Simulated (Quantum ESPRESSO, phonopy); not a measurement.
## NaF: highest at Gamma without the LO-TO term against volume, fitted and tested on a withheld row

System: NaF, 1 Na and 1 F in the cell, space group Fm-3m. From the study “Grüneisen parameters and expansion of NaF (Fm-3m)”.

Method: DFT PBEsol, scalar-relativistic, plane waves, GBRV ultrasoft pseudopotentials (Quantum ESPRESSO 7.5). Settings shared by all rows: cutoff 45 Ry. The q-mesh is coarse, and the expansion can converge slowly with it.

The table, with one value held back:

| volume (Å³/atom) | highest at Gamma without the LO-TO term (cm⁻¹) |
| --- | --- |
| 12.153 | 260.87 |
| 12.341 | 251.63 |
| 12.529 | 242.64 |
| 12.717 | 233.84 |
| 12.905 | ? |
| 13.156 | 214.08 |

Choose a law, fit it, and give the withheld highest at Gamma without the LO-TO term (volume = 12.905 Å³/atom).

**Law.** A mode with a constant Grüneisen parameter γ obeys ln ω = const − γ ln V, a straight line in u = ln(V/12.717). In symbols, ln ω = c0 + c1 u, with highest at Gamma without the LO-TO term in cm⁻¹.

**Fit.** Least squares on 5 rows: the means are -0.0112666 for u and 5.4809 for ln ω; the sums about the means are Sxx = 0.00369761 and Sxy = -0.00923202. So c1 = Sxy/Sxx = -2.4968 and c0 = 5.4809 − c1 × (-0.0112666) = 5.4528.

| volume (Å³/atom) | u | ln ω | computed | fit | computed − fit |
| --- | --- | --- | --- | --- | --- |
| 12.153 | -0.045364 | 5.5640 | 260.87 | 261.403 | -0.533 |
| 12.341 | -0.030013 | 5.5280 | 251.63 | 251.574 | 0.056 |
| 12.529 | -0.014894 | 5.4916 | 242.64 | 242.254 | 0.386 |
| 12.717 | 0 | 5.4546 | 233.84 | 233.411 | 0.429 |
| 13.156 | 0.033938 | 5.3663 | 214.08 | 214.447 | -0.367 |

The slope gives γ = −c1 = 2.5: the frequency falls as the cell expands.

**Prediction.** At volume = 12.905 Å³/atom, u = 0.014675, the fit gives ln ω = 5.4162, so the law predicts 225.013 cm⁻¹. The computed value is 225.29 cm⁻¹, 0.277 above the prediction (0.1 % of it). The row lies between fitted rows, so this is an interpolation.

Measured cost of this study's runs, whether or not they are used above (PBEsol, NaF, cutoff 45 Ry), on shared hosts:

| program | run | atoms | k-mesh | supercell | hardware | runs | wall time |
| --- | --- | --- | --- | --- | --- | --- | --- |
| Quantum ESPRESSO's pw.x | SCF | 2 | 6×6×6 | – | 8 MPI ranks of Arm Neoverse V2 | 1 | 1.3 s |
| Quantum ESPRESSO's pw.x | cell relaxation | 2 | 8×8×8 | – | 8 MPI ranks of Arm Neoverse V2 | 1 | 4.9 s |
| Quantum ESPRESSO's pw.x | SCF | 2 | 8×8×8 | – | 8 MPI ranks of Arm Neoverse V2 | 6 | 1.6 to 1.7 s each |
| Quantum ESPRESSO's ph.x | phonons by linear response | 2 | 8×8×8 | – | 8 MPI ranks of Arm Neoverse V2 | 6 | 16 s each |
| Quantum ESPRESSO's pw.x | SCF | 16 in the unit cell | 3×3×3 | 2×2×2 | 4 MPI ranks of Arm Neoverse V2 | 7 | 29 to 33 s each |

Each time is that of one step. Some steps read the files of earlier runs, which need not all be listed here.

[Hosts, paths, dates, database ids (printed as entryN), source tags and the programs' standing remarks are cut or masked in the printed files.]

[A step with changed settings may run another functional than the one named; its input shows which.]
